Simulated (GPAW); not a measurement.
# Calculated records

### AlAs: optical spectrum from first principles

The structure is cubic, space group F-43m (No. 216). The conventional cell has a = 5.661 Å, b = 5.661 Å, c = 5.661 Å, α = 90.00°, β = 90.00°, γ = 90.00°. Nearest to As lie 4 Al at 2.45 Å. Nearest to Al lie 4 As at 2.45 Å. Farther neighbours are not listed.

```yaml
method: DFT, PBE, plane-wave PAW (GPAW data sets), scalar-relativistic, RPA, optical limit (and 2 further levels or steps)
program: GPAW 26.7.0
settings_of_one_run: response mesh 11×11×11, line width 0.15 eV, local field cutoff 50 eV, cutoff 500 eV, RPA kernel
cost: 3 runs, 36 s in all on 1 thread of Intel Xeon Platinum 8375C at 2.90GHz (Ice Lake), shared host (the runs of this entry)
notes: Excitons and phonon-assisted transitions are missing; PBE gaps are as a rule too small, which pulls the onset down and ε∞ up. Distinct maxima of Im ε, read by a parabola through the highest points, lie at 4.25 eV (23) and 4.97 eV (14).
electronic_dielectric_constant_eps_infinity_mean_over_x_y_and_z_by_symmetry_where_fewer_were_run_rpa: 8.81
main_peak_of_im_epsilon_first_axis: 4.25 eV
```

At this level (PBE, RPA) AlAs has ε∞ = 8.81 and n = 3.02 at 1550 nm, and Im ε peaks at 4.3 eV. On the mesh the gap is 1.48 eV and the least direct gap 2.06 eV, so on this mesh the band edges lie at different points.

[Machine, clock and banner lines and Python warnings are left out of the logs.]

[Logs are printed without paths, hosts, clocks, repeated set-up lines and the standing remarks that a program may print on its own settings, such as how far it seeks lower states.]

[Hosts, paths, dates, database ids (printed as entryN), source tags and the programs' standing remarks are cut or masked in the printed files.]
